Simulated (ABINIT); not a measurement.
# A GW chain in ABINIT: AlPO4 (P6_3mc)

Aim: the G0W0 gap of AlPO4 (P6_3mc) on LDA, step by step.

Main program and level: ABINIT 10.8.3; LDA and many-body steps on it, plane waves.

## (1) The structure

The structure is hexagonal, space group P6_3mc (No. 186). The conventional cell has a = 5.286 Å, b = 5.286 Å, c = 8.629 Å, α = 90.00°, β = 90.00°, γ = 120.00°. Nearest to Al lie 4 O at 1.72 Å. P has 4 O at 1.51 Å nearest. O has 1 P at 1.51 Å and 1 Al at 1.72 Å nearest. O has 1 P at 1.51 Å and 1 Al at 1.72 Å nearest. Farther neighbours and most contacts between anions are not listed.

The cell and positions are those that the Materials Project relaxed with its own functionals (PBE, PBE+U or r2SCAN), kept fixed.

## (2) Ground state

This step: ABINIT 10.8.3; DFT, LDA, plane waves, norm-conserving pseudopotentials.

The ground-state density comes first.

run.abi reads:

```
acell 3*1.0 Angstrom
rprim 
  5.286038595291 -0.000000000023 0.000000000000
  -2.643019297626 4.577843708919 0.000000000000
  0.000000000000 0.000000000000 8.629421130000
ntypat 3
znucl 13 15 8
natom 12
typat 1 1 2 2 3 3 3 3 3 3 3 3
xred 
  0.333333333333 0.666666666667 0.061953480000
  0.666666666667 0.333333333333 0.561953480000
  0.666666666667 0.333333333333 0.936991050000
  0.333333333333 0.666666666667 0.436991050000
  0.021461586667 0.510730793333 0.495434450000
  0.510730793333 0.021461586667 0.995434450000
  0.978538413333 0.489269206667 0.995434450000
  0.333333333333 0.666666666667 0.261550200000
  0.666666666667 0.333333333333 0.761550200000
  0.489269206667 0.510730793333 0.495434450000
  0.489269206667 0.978538413333 0.495434450000
  0.510730793333 0.489269206667 0.995434450000
pp_dirpath "pseudos"
pseudos "Al.upf, P.upf, O.upf"
ecut 36
ngkpt 3 3 2
nshiftk 1
shiftk 0 0 0
kptopt 1
chksymbreak 0
nband 42
occopt 1
tolvrs 1e-08
nstep 60
prtwf 0
optforces 0
optstress 0
indata_prefix "in"
outdata_prefix "out"
tmpdata_prefix "tmp"
```

Started as:

```sh
> OMP_NUM_THREADS=1 mpirun -n 6 abinit run.abi > log
```

Numbers of over 12 decimals in the logs are rounded to 6 here.

Log:

```text
.Version 10.8.3 of ABINIT. v10.8.2 released Aug 2026.

 Symmetries : space group P6_3 m c (#186); Bravais hP (primitive hexag.)
================================================================================
 Values of the parameters that define the memory need of the present run
     intxc =       0    ionmov =       0      iscf =       7    lmnmax =       6
     lnmax =       6     mgfft =      90  mpssoang =       3    mqgrid =    4405
     natom =      12  nloc_mem =       1    nspden =       1   nspinor =       1
    nsppol =       1      nsym =      12    n1xccc =    2501    ntypat =       3
    occopt =       1   xclevel =       1
-    mband =          42        mffmem =           1         mkmem =           1
       mpw =       14538          nfft =      262440          nkpt =           6
================================================================================
  Rough estimation (10% accuracy) of disk space for files :
================================================================================

--------------------------------------------------------------------------------
------------- Echo of variables that govern the present computation ------------
--------------------------------------------------------------------------------
 -outvars: echo values of preprocessed input variables --------
            acell      1.8897261259E+00  1.8897261259E+00  1.8897261259E+00 Bohr

      chksymbreak           0
             ecut      3.60000000E+01 Hartree
-          fftalg         312

              ixc       -1012
              kpt      0.00000000E+00  0.00000000E+00  0.00000000E+00
                       3.33333333E-01  0.00000000E+00  0.00000000E+00
                       3.33333333E-01  3.33333333E-01  0.00000000E+00
                       0.00000000E+00  0.00000000E+00  5.00000000E-01
                       3.33333333E-01  0.00000000E+00  5.00000000E-01
                       3.33333333E-01  3.33333333E-01  5.00000000E-01
         kptrlatt        3    0    0      0    3    0      0    0    2
          kptrlen      2.99674957E+01
P           mkmem           1
            natom          12
            nband          42
            ngfft          54      54      90
             nkpt           6
            nstep          60
             nsym          12
           ntypat           3
              occ      2.000000  2.000000  2.000000  2.000000  2.000000  2.000000
                       2.000000  2.000000  2.000000  2.000000  2.000000  2.000000
                       2.000000  2.000000  2.000000  2.000000  2.000000  2.000000
                       2.000000  2.000000  2.000000  2.000000  2.000000  2.000000
                       2.000000  2.000000  2.000000  2.000000  2.000000  2.000000
                       2.000000  2.000000  0.000000  0.000000  0.000000  0.000000
                       0.000000  0.000000  0.000000  0.000000  0.000000  0.000000
        optforces           0
        optstress           0
            prtwf           0
            rprim      5.2860385953E+00 -2.3000000000E-11  0.0000000000E+00
                      -2.6430192976E+00  4.5778437089E+00  0.0000000000E+00
                       0.0000000000E+00  0.0000000000E+00  8.6294211300E+00
          spgroup         186

           tolvrs      1.00000000E-08

             xred      3.3333333333E-01  6.6666666667E-01  6.1953480000E-02
                       6.6666666667E-01  3.3333333333E-01  5.6195348000E-01
                       6.6666666667E-01  3.3333333333E-01  9.3699105000E-01
                       3.3333333333E-01  6.6666666667E-01  4.3699105000E-01
[...]
znucl       13.00000   15.00000    8.00000

================================================================================

 chkinp: Checking input parameters for consistency.

================================================================================
== DATASET  1 ==================================================================
-   mpi_nproc: 6, omp_nthreads: 1 (-1 if OMP is not activated)

--- !DatasetInfo
iteration_state: {dtset: 1, }
dimensions: {natom: 12, nkpt: 6, mband: 42, nsppol: 1, nspinor: 1, nspden: 1, mpw: 14538, }
cutoff_energies: {ecut:  36.0, pawecutdg:  -1.0, }
electrons: {nelect:   6.40000000E+01, charge:   0.00000000E+00, occopt:   1.00000000E+00, tsmear:   1.00000000E-02, }

 Real(R)+Recip(G) space primitive vectors, cartesian coordinates (Bohr,Bohr^-1):
 R(1)=  9.9891652  0.0000000  0.0000000  G(1)=  0.1001085  0.0577976  0.0000000
 R(2)= -4.9945826  8.6508709  0.0000000  G(2)=  0.0000000  0.1155953  0.0000000
 R(3)=  0.0000000  0.0000000 16.3072426  G(3)=  0.0000000  0.0000000  0.0613224
 Unit cell volume ucvol=  1.4091900E+03 bohr^3
 Angles (23,13,12)=  9.00000000E+01  9.00000000E+01  1.20000000E+02 degrees

 getcut: wavevector=  0.0000  0.0000  0.0000  ngfft=  54  54  90
         ecut(hartree)=     36.000   => boxcut(ratio)=   2.00192

--- Pseudopotential description ------------------------------------------------
- Al Generated using ONCVPSP code by D. R. Hamann
- 13.00000   3.00000  180309                  znucl, zion, pspdat
12 -1012 2 -1 1854                            pspcod,pspxc,lmax,lloc,mmax
     nproj     2     2     2
  pspatm : epsatm=    0.57439143
         --- l  ekb(1:nproj) -->
[...]
pspatm: atomic psp has been read  and splines computed

[...]
pspatm : epsatm=    6.27558587
         --- l  ekb(1:nproj) -->
[...]
2   -1.033686
 pspatm: atomic psp has been read  and splines computed

   4.18667105E+03                                ecore*ucvol(ha*bohr**3)
--------------------------------------------------------------------------------

_setup2: Arith. and geom. avg. npw (full set) are   14541.278   14541.263

================================================================================

--- !BeginCycle
iteration_state: {dtset: 1, }
solver: {iscf: 7, nstep: 60, nline: 4, wfoptalg: 0, }
tolerances: {tolvrs: 1.00E-08, }

     iter   Etot(hartree)      deltaE(h)  residm     vres2
 ETOT  1  -150.27848612669    -1.503E+02 1.610E-01 2.083E+03
 ETOT  2  -150.58835575997    -3.099E-01 2.119E-02 1.385E+03
 ETOT  3  -151.23782627925    -6.495E-01 7.826E-03 3.550E+01
 ETOT  4  -151.24455073515    -6.724E-03 2.997E-03 2.499E+00
 ETOT  5  -151.24461815181    -6.742E-05 7.491E-04 3.880E-01
 ETOT  6  -151.24464430136    -2.615E-05 8.793E-04 7.823E-02
 ETOT  7  -151.24465153298    -7.232E-06 4.744E-04 2.465E-02
 ETOT  8  -151.24465519424    -3.661E-06 5.805E-04 1.078E-03
 ETOT  9  -151.24465521665    -2.241E-08 2.974E-04 1.385E-04
 ETOT 10  -151.24465521974    -3.085E-09 3.429E-04 1.191E-05
 ETOT 11  -151.24465522037    -6.288E-10 2.350E-04 5.739E-07
 ETOT 12  -151.24465522039    -2.214E-11 1.887E-04 6.284E-08
 ETOT 13  -151.24465522040    -8.384E-12 1.673E-04 4.563E-09

 At SCF step   13       vres2   =  4.56E-09 < tolvrs=  1.00E-08 =>converged.

--- !ResultsGS
iteration_state: {dtset: 1, }
comment   : Summary of ground state results
lattice_vectors:
- [  9.9891652,  -0.0000000,   0.0000000, ]
- [ -4.9945826,   8.6508709,   0.0000000, ]
- [  0.0000000,   0.0000000,  16.3072426, ]
lattice_lengths: [   9.98917,    9.98917,   16.30724, ]
lattice_angles: [ 90.000,  90.000, 120.000, ] # degrees, (23, 13, 12)
lattice_volume:   1.4091900E+03
convergence: {deltae: -8.384E-12, res2:  4.563E-09, residm:  1.673E-04, diffor:  0.000E+00, }
etotal    :  -1.51244655E+02
entropy   :   0.00000000E+00
fermie    :  -6.01043434E-02
cartesian_stress_tensor: null
pressure_GPa: null
xred      :
- [  3.3333E-01,   6.6667E-01,   6.1953E-02, Al]
- [  6.6667E-01,   3.3333E-01,   5.6195E-01, Al]
- [  6.6667E-01,   3.3333E-01,   9.3699E-01,  P]
- [  3.3333E-01,   6.6667E-01,   4.3699E-01,  P]
- [  2.1462E-02,   5.1073E-01,   4.9543E-01,  O]
- [  5.1073E-01,   2.1462E-02,   9.9543E-01,  O]
- [  9.7854E-01,   4.8927E-01,   9.9543E-01,  O]
- [  3.3333E-01,   6.6667E-01,   2.6155E-01,  O]
- [  6.6667E-01,   3.3333E-01,   7.6155E-01,  O]
- [  4.8927E-01,   5.1073E-01,   4.9543E-01,  O]
- [  4.8927E-01,   9.7854E-01,   4.9543E-01,  O]
- [  5.1073E-01,   4.8927E-01,   9.9543E-01,  O]
cartesian_forces: null
force_length_stats: {min: null, max: null, mean: null, }

 Integrated electronic density in atomic spheres:
 ------------------------------------------------
 Atom  Sphere_radius  Integrated_density
[...]
================================================================================

 ----iterations are completed or convergence reached----

 Mean square residual over all n,k,spin=   14.429E-07; max=  16.734E-05
 reduced coordinates (array xred) for   12 atoms
[...]
0.333333333333      0.666666666667      0.261550200000
       0.666666666667      0.333333333333      0.761550200000
       0.489269206667      0.510730793333      0.495434450000
       0.489269206667      0.978538413333      0.495434450000
       0.510730793333      0.489269206667      0.995434450000
 rms dE/dt=  0.0000E+00; max dE/dt=  0.0000E+00; dE/dt below (all hartree)
    1       0.000000000000      0.000000000000      0.000000000000
    2       0.000000000000      0.000000000000      0.000000000000
    3       0.000000000000      0.000000000000      0.000000000000
    4       0.000000000000      0.000000000000      0.000000000000
    5       0.000000000000      0.000000000000      0.000000000000
    6       0.000000000000      0.000000000000      0.000000000000
    7       0.000000000000      0.000000000000      0.000000000000
    8       0.000000000000      0.000000000000      0.000000000000
    9       0.000000000000      0.000000000000      0.000000000000
   10       0.000000000000      0.000000000000      0.000000000000
[...]
cartesian coordinates (angstrom) at end:
[...]
8      1.3e-11     3.051896     2.257027
    9      2.643019     1.525948     6.571737
   10      1.236425     2.338046     4.275313
   11      1.908e-11     4.479596     4.275313
   12      1.406595     2.239798     8.590023
 length scales=  1.889726125908  1.889726125908  1.889726125908 bohr
              =  1.000000000000  1.000000000000  1.000000000000 angstroms
 prteigrs : about to open file out_EIG
 Fermi (or HOMO) energy (hartree) =  -0.06010   Average Vxc (hartree)=  -0.28528
 Eigenvalues (hartree) for nkpt=   6  k points:
 kpt#   1, nband= 42, wtk=  0.05556, kpt=  0.0000  0.0000  0.0000 (reduced coord)
  -0.80375   -0.79844   -0.71118   -0.69936   -0.69936   -0.69910   -0.69891   -0.69891
  -0.42099   -0.38635   -0.30364   -0.28494   -0.28494   -0.28478   -0.27723   -0.27723
  -0.17542   -0.16002   -0.16002   -0.15157   -0.15157   -0.14135   -0.14135   -0.14104
  -0.14104   -0.14025   -0.08968   -0.08968   -0.06093   -0.06093   -0.06031   -0.06010
   0.13625    0.21373    0.22659    0.24059    0.25999    0.25999    0.26283    0.27189
   0.30015    0.30015
 prteigrs : prtvol=0 or 1, do not print more k-points.

--- !EnergyTerms
iteration_state     : {dtset: 1, }
comment             : Components of total free energy in Hartree
kinetic             :  9.88649098228285E+01
hartree             :  7.61586256139188E+01
xc                  : -4.00502499981191E+01
Ewald energy        : -6.22239138517442E+01
psp_core            :  2.97097695219222E+00
local_psp           : -2.06693171005694E+02
non_local_psp       : -2.02718327537783E+01
total_energy        : -1.51244655220396E+02
total_energy_eV     : -4.11557673084242E+03
band_energy         : -2.06309723410197E+01

== END DATASET(S) ==============================================================
================================================================================

 -outvars: echo values of variables after computation  --------
           etotal     -1.5124465522E+02
            nband          42
             nkpt           6
          spgroup         186
 [... the other variables as echoed above ...]

 Calculation completed.
```

Elapsed: 45 s, on 6 MPI ranks of Arm Neoverse V1, shared host; peak memory 0.78 GiB; 4.5 min of CPU time.

This step gave:

* total energy: -4115.5767 eV
* gap: 5.343 eV
* k of the valence top: 0, 0, 0
* k of the conduction bottom: 0, 0, 0
* least direct gap: 5.343 eV

The gap is direct, at Γ.

[end of part 1 of 3]

[Paths, hosts, dates, memory and timing lines, banners, echoed tables and standing remarks are left out of the program output.]

[Logs are printed without paths, hosts, clocks, repeated set-up lines and the standing remarks that a program may print on its own settings, such as how far it seeks lower states.]

[Runs of the session that timed out or met a known fault of the program may be left out.]

[Hosts, paths, dates, database ids (printed as entryN), source tags and the programs' standing remarks are cut or masked in the printed files.]

[G0W0 gaps are taken among the corrected bands and points alone; a level outside them can change the order at an edge.]

[Where the unnamed code stands beside ABINIT at settings called matched, ABINIT's density can come from a denser mesh and the files from another edition; pairs whose starting gaps differed by over 0.03 eV were left out, so agreement reads better than it is.]
